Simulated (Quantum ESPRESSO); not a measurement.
# Bi2O3 (P-3m1): the O K absorption edge

Aim: the near-edge shape at the O K edge of Bi2O3 (P-3m1), and what the core hole does to it.

Program: Quantum ESPRESSO 7.5. Level of theory: X-ray absorption near-edge structure, plane-wave PAW LDA, one-electron final states by a Lanczos continued fraction, without spin-orbit coupling. Results are calculated unless marked as measured.

Report form: the programs' logs are mostly left out.

## Step 1: Starting point

Symmetry: P-3m1, No. 164, trigonal system. The conventional cell has a = 3.854 Å, b = 3.854 Å, c = 5.927 Å, α = 90.00°, β = 90.00°, γ = 120.00°. Nearest to Bi lie 7 O at 2.30 to 2.65 Å. Nearest to O lie 6 Bi at 2.65 Å. O has 4 Bi at 2.30 to 2.34 Å nearest. Farther neighbours and most contacts between anions are not listed.

## Step 2: The field without a hole

The ground state comes first: it tells whether the system has a gap, which decides how the excited electron is treated.

Contents of scf.in:

```
&control
   calculation='scf', prefix='x', pseudo_dir='../pp', outdir='tmp', tprnfor=.true.
/
&system
   ibrav=0, nat=5, ntyp=4, nbnd=29
   ecutwfc=50, ecutrho=510
   occupations='smearing', smearing='mv', degauss=0.015
/
&electrons
   conv_thr=5.0e-08, electron_maxstep=120
   mixing_beta=0.5
/
ATOMIC_SPECIES
Bi 1.0 Bi.lda-dn-kjpaw.UPF
O3 1.0 O.lda-n-kjpaw.UPF
O4 1.0 O.lda-n-kjpaw.UPF
O 1.0 O.lda-n-kjpaw.UPF
CELL_PARAMETERS angstrom
  3.85352317 0.00000000 0.00000000
  -1.92676158 3.33724896 0.00000000
  0.00000000 0.00000000 5.92725986
ATOMIC_POSITIONS crystal
Bi   0.33333333 0.66666667 0.24351765
Bi   0.66666667 0.33333333 0.75648235
O3   0.00000000 0.00000000 0.00000000
O4   0.33333333 0.66666667 0.63151871
O    0.66666667 0.33333333 0.36848129
K_POINTS automatic
8 8 5 0 0 0
```

Contents of Bi.lda-dn-kjpaw.ld1.in:

```
&input
   title='Bi', zed=83., rel=1, iswitch=3, dft='PZ',
   config='[Xe] 4f14 6s2 6p3 5d10'
/
&inputp
   file_pseudopw='Bi.lda-dn-kjpaw.UPF', author='',
   lpaw=.true.,
   pseudotype=3,
   lloc=-1,
   rcloc=2.1,
   which_augfun='PSQ',
   rmatch_augfun_nc=.true.,
   nlcc=.true.,
   new_core_ps=.true.,
   rcore=1.6,
   tm=.true.,
   lgipaw_reconstruction=.true., use_paw_as_gipaw=.true.
/
6
6S  1  0  2.00  0.00  1.70  2.00  0.0
6S  1  0  0.00  4.00  1.70  2.00  0.0
6P  2  1  3.00  0.00  2.20  2.40  0.0
6P  2  1  0.00  6.00  2.20  2.40  0.0
5D  3  2 10.00  0.00  0.90  1.60  0.0
5D  3  2  0.00  6.00  0.90  1.60  0.0
```

Contents of O.lda-n-kjpaw.ld1.in:

```
&input
   title='O', zed=8., rel=1, iswitch=3, dft='PZ',
   config='[He] 2s2 2p4'
/
&inputp
   file_pseudopw='O.lda-n-kjpaw.UPF', author='',
   lpaw=.true.,
   pseudotype=3,
   lloc=-1,
   rcloc=1.1,
   which_augfun='PSQ',
   rmatch_augfun_nc=.true.,
   nlcc=.true.,
   new_core_ps=.true.,
   rcore=0.7,
   tm=.true.,
   lgipaw_reconstruction=.true., use_paw_as_gipaw=.true.
/
4
2S  1  0  2.00  0.00  1.00  1.30  0.0
2S  1  0  0.00  1.00  1.00  1.30  0.0
2P  2  1  4.00  0.00  0.90  1.35  0.0
2P  2  1  0.00  0.05  0.90  1.35  0.0
```

The run is started by

```bash
OMP_NUM_THREADS=1 mpirun --oversubscribe --bind-to none -np 4 pw.x -nk 4 -in scf.in > scf.out
```

Run time: 27 s. Hardware: 4 MPI ranks of Intel Xeon Platinum 8488C (Sapphire Rapids), shared host; peak memory 0.2 GiB; 1.7 min of CPU time.

Absorbing atoms carry a label of their own (element plus a letter or digit), as the spectrum program needs them as separate species.

The mesh shows a gap of 1.26 eV, so the hole is first treated in a charged cell, without the excited electron.

## Step 3: Spectrum without a core hole, O atom 3

Without a hole the spectrum is the empty density of states of the right symmetry on the absorber, weighted by matrix elements. It needs only the small cell and serves as the baseline.

The absorber has 6 Bi at 2.65 Å (octahedral, site symmetry -3m).

Contents of xspectra.in:

```
&input_xspectra
   calculation='xanes_dipole', edge='K'
   prefix='x', outdir='tmp', xiabs=2, xe0=11.613
   xonly_plot=.false., x_save_file='xanes.sav'
   xniter=3000, xcheck_conv=20, xerror=0.005
   xcoordcrys=.false., xepsilon(1)=1, xepsilon(2)=0, xepsilon(3)=0
/
&plot
   xnepoint=413, xemin=-10, xemax=45, terminator=.true., cut_occ_states=.true.
   xgamma=0.4
/
&pseudos
   filecore='../O.wfc'
/
&cut_occ
   cut_desmooth=0.1, cut_stepl=0.05, cut_stepu=0.05, cut_ierror=1e-5
/
7 7 4 0 0 0
```

The run is started by

```bash
OMP_NUM_THREADS=1 mpirun --oversubscribe --bind-to none -np 4 xspectra.x -nk 4 -in xspectra.in > xspectra.out
```

It took 62 s on 4 MPI ranks; peak memory 0.16 GiB.

The O K spectrum, O atom 3, no core hole (energy from the lowest empty level; intensity scaled to a mean of 1 over the first 20 eV; the points at xe0, where the cut of filled states can leave a spike, are interpolated; polarised curves are means over the symmetry-equivalent atoms):

```tsv
E (eV)	isotropic	ε ⊥ c	ε ∥ c
-2.0	0.07	0.07	0.07
-1.4	0.09	0.09	0.09
-0.8	0.14	0.13	0.14
-0.2	0.22	0.21	0.24
0.4	0.47	0.44	0.52
1.0	0.98	0.93	1.07
1.6	1.16	1.19	1.10
2.2	1.72	1.92	1.30
2.8	2.52	2.71	2.16
3.4	3.24	3.62	2.48
4.0	3.06	3.08	3.02
4.6	2.50	2.12	3.26
5.2	1.13	1.04	1.29
5.8	0.46	0.43	0.52
6.4	0.34	0.31	0.40
7.0	0.41	0.34	0.55
7.6	0.39	0.28	0.60
8.2	0.26	0.22	0.34
8.8	0.22	0.21	0.26
9.4	0.28	0.26	0.31
10.0	0.42	0.35	0.55
10.6	0.57	0.46	0.78
11.2	0.56	0.53	0.63
11.8	0.71	0.59	0.94
12.4	0.89	0.68	1.32
13.0	1.01	0.76	1.50
13.6	1.01	1.01	1.02
14.2	1.10	1.24	0.84
14.8	1.31	1.61	0.71
15.4	1.06	1.25	0.67
16.0	0.90	1.13	0.42
16.6	0.80	1.02	0.38
17.2	0.73	0.91	0.37
17.8	0.83	0.99	0.51
18.4	0.76	0.75	0.76
19.0	0.62	0.58	0.71
19.6	0.74	0.60	1.02
20.2	0.75	0.61	1.04
20.8	0.86	0.85	0.88
21.4	0.85	0.90	0.75
22.0	0.69	0.72	0.62
22.6	0.65	0.64	0.66
23.2	0.60	0.61	0.58
23.8	0.75	0.76	0.73
24.4	1.07	1.03	1.15
25.0	1.41	1.19	1.85
25.6	1.08	0.81	1.63
26.2	0.67	0.64	0.72
26.8	0.50	0.53	0.44
27.4	0.40	0.44	0.31
28.0	0.43	0.45	0.38
28.6	0.50	0.52	0.46
29.2	0.53	0.55	0.47
29.8	0.55	0.54	0.55
30.4	0.54	0.52	0.60
31.0	0.58	0.50	0.74
31.6	0.64	0.54	0.85
```

Main maxima below 24 eV (height): 3.4 eV (3.25), 7.0 eV (0.41), 14.9 eV (1.32), 17.9 eV (0.84) and 21.1 eV (0.91). A K edge sees empty p states on the absorber.

## Step 4: Another broadening

The final state's lifetime shortens with energy, so measured features broaden above the edge; the saved Lanczos coefficients are redrawn with a width that grows.

Contents of xspectra_plot.in:

```
&input_xspectra
   calculation='xanes_dipole', edge='K'
   prefix='x', outdir='tmp', xiabs=2, xe0=11.613
   xonly_plot=.true., x_save_file='xanes.sav'
   xniter=3000, xcheck_conv=20, xerror=0.005
   xcoordcrys=.false., xepsilon(1)=1, xepsilon(2)=0, xepsilon(3)=0
/
&plot
   xnepoint=413, xemin=-10, xemax=45, terminator=.true., cut_occ_states=.true.
   gamma_mode='variable', gamma_energy(1)=4, gamma_energy(2)=25, gamma_value(1)=0.3, gamma_value(2)=2.5
/
&pseudos
   filecore='../O.wfc'
/
&cut_occ
   cut_desmooth=0.1, cut_stepl=0.05, cut_stepu=0.05, cut_ierror=1e-5
/
7 7 4 0 0 0
```

The run is started by

```bash
OMP_NUM_THREADS=1 xspectra.x -in xspectra_plot.in > xspectra_plot.out
```

The job ended after 6.6 s (1 MPI rank; peak memory 0.05 GiB).

With a Lorentzian half width 0.3 eV up to 4 eV, rising linearly to 2.5 eV at 25 eV (counted from xe0, 0.6 eV below the zero used here), the maxima are 3.3 eV (3.51) and 14.5 eV (0.95).

## Step 5: Spectrum without a core hole, O atom 4

The absorber has 1 Bi at 2.30 Å and 3 Bi at 2.34 Å (tetrahedral, site symmetry 3m).

Edit xspectra.in of step 3 so:

```diff
@@ -2,3 +2,3 @@
    calculation='xanes_dipole', edge='K'
-   prefix='x', outdir='tmp', xiabs=2, xe0=11.613
+   prefix='x', outdir='tmp', xiabs=3, xe0=11.613
    xonly_plot=.false., x_save_file='xanes.sav'
```

The run is started by

```bash
OMP_NUM_THREADS=1 mpirun --oversubscribe --bind-to none -np 4 xspectra.x -nk 4 -in xspectra.in > xspectra.out
```

Wall time 86 s (4 MPI ranks); peak memory 0.16 GiB.

The O K spectrum, O atom 4, no core hole (energy from the lowest empty level; intensity scaled to a mean of 1 over the first 20 eV; the points at xe0, where the cut of filled states can leave a spike, are interpolated; polarised curves are means over the symmetry-equivalent atoms):

```tsv
E (eV)	isotropic	ε ⊥ c	ε ∥ c
-2.0	0.06	0.06	0.07
-1.4	0.09	0.08	0.10
-0.8	0.13	0.11	0.17
-0.2	0.22	0.17	0.30
0.4	0.48	0.35	0.73
1.0	0.87	0.69	1.23
1.6	1.16	1.10	1.29
2.2	1.52	1.54	1.47
2.8	1.95	1.98	1.90
3.4	2.54	2.62	2.40
4.0	3.02	3.33	2.40
4.6	2.90	3.26	2.17
5.2	1.35	1.49	1.08
5.8	0.54	0.56	0.50
6.4	0.43	0.39	0.52
7.0	0.62	0.45	0.96
7.6	0.60	0.38	1.02
8.2	0.46	0.27	0.84
8.8	0.55	0.24	1.17
9.4	0.60	0.30	1.19
10.0	0.56	0.35	0.96
10.6	0.62	0.47	0.93
11.2	0.68	0.61	0.80
11.8	0.68	0.67	0.71
12.4	0.74	0.82	0.59
13.0	0.99	1.23	0.51
13.6	0.96	1.18	0.53
14.2	0.92	1.07	0.61
14.8	0.99	1.14	0.67
15.4	1.06	1.24	0.69
16.0	1.21	1.48	0.66
16.6	1.13	1.31	0.77
17.2	0.92	0.88	0.98
17.8	0.83	0.74	1.01
18.4	0.53	0.48	0.64
19.0	0.38	0.36	0.43
19.6	0.43	0.44	0.41
20.2	0.50	0.54	0.44
20.8	0.58	0.64	0.48
21.4	0.58	0.61	0.51
22.0	0.63	0.62	0.65
22.6	0.58	0.52	0.70
23.2	0.55	0.43	0.78
23.8	0.68	0.49	1.06
24.4	0.87	0.67	1.27
25.0	0.96	0.75	1.37
25.6	0.99	0.87	1.23
26.2	0.93	0.95	0.88
26.8	0.85	0.92	0.71
27.4	0.74	0.78	0.67
28.0	0.84	0.91	0.72
28.6	0.81	0.83	0.77
29.2	0.68	0.69	0.68
29.8	0.66	0.71	0.56
30.4	0.66	0.69	0.61
31.0	0.70	0.72	0.64
31.6	0.74	0.80	0.61
```

Main maxima below 24 eV (height): 4.3 eV (3.19), 7.1 eV (0.63), 9.7 eV (0.61), 13.1 eV (1.00), 16.2 eV (1.24) and 22.2 eV (0.65). 

## Step 6: Another broadening

Edit xspectra_plot.in of step 4 so:

```diff
@@ -2,3 +2,3 @@
    calculation='xanes_dipole', edge='K'
-   prefix='x', outdir='tmp', xiabs=2, xe0=11.613
+   prefix='x', outdir='tmp', xiabs=3, xe0=11.613
    xonly_plot=.true., x_save_file='xanes.sav'
```

The run is started by

```bash
OMP_NUM_THREADS=1 xspectra.x -in xspectra_plot.in > xspectra_plot.out
```

The job ended after 7.3 s (1 MPI rank; peak memory 0.05 GiB).

With a Lorentzian half width 0.3 eV up to 4 eV, rising linearly to 2.5 eV at 25 eV (counted from xe0, 0.6 eV below the zero used here), the maxima are 4.2 eV (3.21), 7.1 eV (0.63) and 15.5 eV (0.92).

## Step 7: Reference energy of the supercell

The photon energy needs a difference of total energies, so the cell and mesh of the coming hole run are first run without a hole.

Contents of scf.in:

```
&control
   calculation='scf', prefix='x', pseudo_dir='../pp', outdir='tmp', tprnfor=.true.
/
&system
   ibrav=0, nat=15, ntyp=2, nbnd=76
   ecutwfc=50, ecutrho=510
   occupations='fixed'
/
&electrons
   conv_thr=1.5e-07, electron_maxstep=120
   mixing_beta=0.5
/
ATOMIC_SPECIES
Bi 1.0 Bi.lda-dn-kjpaw.UPF
O 1.0 O.lda-n-kjpaw.UPF
CELL_PARAMETERS angstrom
  -5.78028475 3.33724896 0.00000000
  -5.78028475 -3.33724896 0.00000000
  3.85352317 0.00000000 5.92725986
ATOMIC_POSITIONS crystal
Bi   0.41450588 0.74783922 0.24351765
Bi   0.74783922 0.08117255 0.24351765
Bi   0.08117255 0.41450588 0.24351765
Bi   0.25216078 0.91882745 0.75648235
Bi   0.58549412 0.25216078 0.75648235
Bi   0.91882745 0.58549412 0.75648235
O    0.00000000 0.00000000 0.00000000
O    0.33333333 0.33333333 0.00000000
O    0.66666667 0.66666667 0.00000000
O    0.54383957 0.87717290 0.63151871
O    0.87717290 0.21050624 0.63151871
O    0.21050624 0.54383957 0.63151871
O    0.12282710 0.78949376 0.36848129
O    0.45616043 0.12282710 0.36848129
O    0.78949376 0.45616043 0.36848129
K_POINTS automatic
4 4 4 0 0 0
```

The run is started by

```bash
OMP_NUM_THREADS=1 mpirun --oversubscribe --bind-to none -np 4 pw.x -nk 4 -in scf.in > scf.out
```

Run time: 3.1 min. Hardware: 4 MPI ranks; peak memory 0.49 GiB; 12 min of CPU time.

Reference energy: -3531769.384 eV with the cores included.

## Step 8: The atom with a core hole

The frozen core must hold the hole, so the absorber gets a data set of its own.

Contents of O.lda-n-kjpaw-1sch.ld1.in:

```
&input
   title='O', zed=8., rel=1, iswitch=3, dft='PZ',
   config='1s1 2s2 2p5'
/
&inputp
   file_pseudopw='O.lda-n-kjpaw-1sch.UPF', author='',
   lpaw=.true.,
   pseudotype=3,
   lloc=-1,
   rcloc=1.1,
   which_augfun='PSQ',
   rmatch_augfun_nc=.true.,
   nlcc=.true.,
   new_core_ps=.true.,
   rcore=0.7,
   tm=.true.,
   zval=7,
   lgipaw_reconstruction=.true., use_paw_as_gipaw=.true.
/
4
2S  1  0  2.00  0.00  1.00  1.30  0.0
2S  1  0  0.00  1.00  1.00  1.30  0.0
2P  2  1  5.00  0.00  0.90  1.35  0.0
2P  2  1  0.00  0.05  0.90  1.35  0.0
```

The run is started by

```bash
ld1.x < O.lda-n-kjpaw-1sch.ld1.in > O.lda-n-kjpaw-1sch.ld1.out
```

Run time: 1.1 s. Hardware: 1 MPI rank; peak memory 0.12 GiB.

Removing the core electron and adding it to the valence shell costs the free atom 530.6 eV.

## Step 9: Supercell with FCH, O atom 3

The holes are 6.7 Å apart. The excited electron is left out and a uniform background balances the charge.

Edit scf.in of step 7 so:

```diff
@@ -4,5 +4,6 @@
 &system
-   ibrav=0, nat=15, ntyp=2, nbnd=76
+   ibrav=0, nat=15, ntyp=3, nbnd=76
    ecutwfc=50, ecutrho=510
    occupations='fixed'
+   tot_charge=1
 /
@@ -14,2 +15,3 @@
 Bi 1.0 Bi.lda-dn-kjpaw.UPF
+O0 1.0 O.lda-n-kjpaw-1sch.UPF
 O 1.0 O.lda-n-kjpaw.UPF
@@ -26,3 +28,3 @@
 Bi   0.91882745 0.58549412 0.75648235
-O    0.00000000 0.00000000 0.00000000
+O0   0.00000000 0.00000000 0.00000000
 O    0.33333333 0.33333333 0.00000000
```

The run is started by

```bash
OMP_NUM_THREADS=1 mpirun --oversubscribe --bind-to none -np 4 pw.x -nk 4 -in scf.in > scf.out
```

The job ended after 1.8 min (4 MPI ranks; peak memory 0.48 GiB).

Energy with the hole: -3531248.780 eV, cores included.

## Step 10: Spectrum with FCH, O atom 3

The Lanczos recursion gives the spectrum without computing empty bands; each polarisation needs a run of its own on the full k mesh. xe0 is set between filled and empty states, and states below it are cut. The file of filecore holds the core orbital, taken from the hole-free data set.

Edit xspectra.in of step 5 so:

```diff
@@ -2,3 +2,3 @@
    calculation='xanes_dipole', edge='K'
-   prefix='x', outdir='tmp', xiabs=3, xe0=11.613
+   prefix='x', outdir='tmp', xiabs=2, xe0=11.3501
    xonly_plot=.false., x_save_file='xanes.sav'
@@ -17,2 +17,2 @@
 /
-7 7 4 0 0 0
+4 4 4 0 0 0
```

xspectra_1.in, as its differences from xspectra.in of step 10:

```diff
@@ -5,3 +5,3 @@
    xniter=3000, xcheck_conv=20, xerror=0.005
-   xcoordcrys=.false., xepsilon(1)=1, xepsilon(2)=0, xepsilon(3)=0
+   xcoordcrys=.false., xepsilon(1)=0, xepsilon(2)=0, xepsilon(3)=1
 /
```

The run is started by

```bash
OMP_NUM_THREADS=1 mpirun --oversubscribe --bind-to none -np 4 xspectra.x -nk 4 -in xspectra.in > xspectra.out
```

Elapsed: 3.8 min, on 4 MPI ranks; peak memory 0.38 GiB.

The O K spectrum, O atom 3, full core hole (charged cell) (energy from the lowest empty level; intensity scaled to a mean of 1 over the first 20 eV; the points at xe0, where the cut of filled states can leave a spike, are interpolated; polarised curves are means over the symmetry-equivalent atoms):

```tsv
E (eV)	isotropic	ε ⊥ c	ε ∥ c
-2.00	0.06	0.06	0.06
-1.25	0.09	0.09	0.09
-0.50	0.16	0.15	0.17
0.25	0.35	0.32	0.40
1.00	0.94	0.89	1.05
1.75	1.55	1.69	1.27
2.50	2.36	2.60	1.89
3.25	2.74	2.84	2.52
4.00	1.98	1.70	2.54
4.75	1.16	0.99	1.49
5.50	0.46	0.43	0.53
6.25	0.24	0.22	0.28
7.00	0.28	0.24	0.35
7.75	0.35	0.25	0.53
8.50	0.23	0.20	0.30
9.25	0.27	0.25	0.30
10.00	0.44	0.39	0.54
10.75	0.74	0.60	1.02
11.50	0.88	0.77	1.10
12.25	1.06	0.89	1.42
13.00	1.37	1.20	1.70
13.75	1.40	1.59	1.03
14.50	1.41	1.72	0.79
15.25	1.37	1.68	0.75
16.00	1.00	1.24	0.50
16.75	0.86	1.07	0.43
17.50	0.84	1.02	0.50
18.25	0.89	0.89	0.89
19.00	0.79	0.63	1.10
19.75	0.93	0.74	1.32
20.50	0.97	0.82	1.26
21.25	1.12	1.22	0.92
22.00	0.85	0.85	0.86
22.75	0.72	0.69	0.79
23.50	0.85	0.85	0.86
24.25	1.13	1.04	1.30
25.00	1.51	1.22	2.09
25.75	1.07	0.94	1.34
26.50	0.56	0.57	0.53
27.25	0.42	0.47	0.33
28.00	0.49	0.55	0.37
28.75	0.62	0.68	0.49
29.50	0.61	0.60	0.63
30.25	0.60	0.56	0.67
31.00	0.71	0.62	0.88
31.75	0.76	0.70	0.88
```

Main maxima below 24 eV (height): 3.0 eV (2.88), 7.6 eV (0.35), 13.5 eV (1.42), 14.8 eV (1.48), 17.9 eV (0.92) and 21.1 eV (1.14). 

The hole costs E(hole) − E(ground) = 520.60 eV, and the lowest empty level of the hole cell lies at 12.01 eV, which puts the zero at 532.61 eV. One term is added: -8.83 eV, since the hole is spin-paired here and a spin-polarised one costs that much less in the free atom (computed apart). The photon energy is then 523.78 eV. The functional and the charged cell's background leave an error in such absolute values: in the free atom LDA prices this hole 4.1 eV below PBE (computed apart), and PBE is itself good to a few eV.

## Step 11: Another broadening

Edit xspectra_plot.in of step 6 so:

```diff
@@ -2,3 +2,3 @@
    calculation='xanes_dipole', edge='K'
-   prefix='x', outdir='tmp', xiabs=3, xe0=11.613
+   prefix='x', outdir='tmp', xiabs=2, xe0=11.3501
    xonly_plot=.true., x_save_file='xanes.sav'
@@ -17,2 +17,2 @@
 /
-7 7 4 0 0 0
+4 4 4 0 0 0
```

The run is started by

```bash
OMP_NUM_THREADS=1 xspectra.x -in xspectra_plot.in > xspectra_plot.out
```

It took 3.1 s on 1 MPI rank; peak memory 0.05 GiB.

With a Lorentzian half width 0.3 eV up to 4 eV, rising linearly to 2.5 eV at 25 eV (counted from xe0, 0.7 eV below the zero used here), the maxima are 3.0 eV (3.17) and 14.0 eV (1.17).

## Step 12: Spectrum with FCH, other settings, O atom 3

This attempt departs from the first core-hole run: k mesh from sound to 1×1×1.

Edit xspectra.in of step 10 so:

```diff
@@ -17,2 +17,2 @@
 /
-4 4 4 0 0 0
+1 1 1 0 0 0
```

The run is started by

```bash
OMP_NUM_THREADS=1 mpirun --oversubscribe --bind-to none -np 4 xspectra.x -in xspectra.in > xspectra.out
```

Elapsed: 9.3 s, on 4 MPI ranks; peak memory 0.29 GiB.

The run finished. A setting was moved off its sound value on purpose, so it serves as a test and not as the result.

The fault put into the input: the spectrum is summed over the zone centre alone.

Against the first run the r.m.s. difference is 61 %. The highest intensity below 16 eV goes from 3.0 eV (2.88) to 2.2 eV (5.05).

```tsv
E (eV)	first run	this run
-2.0	0.06	0.07
-0.5	0.16	0.14
1.0	0.94	0.59
2.5	2.36	3.02
4.0	1.98	2.39
5.5	0.46	0.29
7.0	0.28	0.46
8.5	0.23	0.23
10.0	0.44	0.50
11.5	0.88	0.35
13.0	1.37	1.98
14.5	1.41	1.64
16.0	1.00	0.62
17.5	0.84	0.81
19.0	0.79	0.24
20.5	0.97	1.27
22.0	0.85	0.71
23.5	0.85	0.51
25.0	1.51	1.58
26.5	0.56	1.08
28.0	0.49	0.58
29.5	0.61	0.46
31.0	0.71	0.76
```

## Step 13: Supercell with FCH, O atom 4

Edit scf.in of step 9 so:

```diff
@@ -15,4 +15,4 @@
 Bi 1.0 Bi.lda-dn-kjpaw.UPF
+O 1.0 O.lda-n-kjpaw.UPF
 O0 1.0 O.lda-n-kjpaw-1sch.UPF
-O 1.0 O.lda-n-kjpaw.UPF
 CELL_PARAMETERS angstrom
@@ -28,6 +28,6 @@
 Bi   0.91882745 0.58549412 0.75648235
-O0   0.00000000 0.00000000 0.00000000
+O    0.00000000 0.00000000 0.00000000
 O    0.33333333 0.33333333 0.00000000
 O    0.66666667 0.66666667 0.00000000
-O    0.54383957 0.87717290 0.63151871
+O0   0.54383957 0.87717290 0.63151871
 O    0.87717290 0.21050624 0.63151871
```

The run is started by

```bash
OMP_NUM_THREADS=1 mpirun --oversubscribe --bind-to none -np 4 pw.x -nk 4 -in scf.in > scf.out
```

Run time: 2.1 min. Hardware: 4 MPI ranks; peak memory 0.49 GiB.

Energy with the hole: -3531247.950 eV, cores included.

(Continued in part 2 of 2.)

[Logs are printed without paths, hosts, clocks, repeated set-up lines and the standing remarks that a program may print on its own settings, such as how far it seeks lower states.]

[Hosts, paths, dates, database ids (printed as entryN), source tags and the programs' standing remarks are cut or masked in the printed files.]

[Lists of maxima count a maximum above −3 eV only where it reaches 4 % of the highest in the window and stands out from its surroundings by 2 % of it (1.5 % where it reaches 55 %); shoulders and weaker maxima are passed over, and of the rest the first, up to two pre-edge ones and the few strongest are named.]
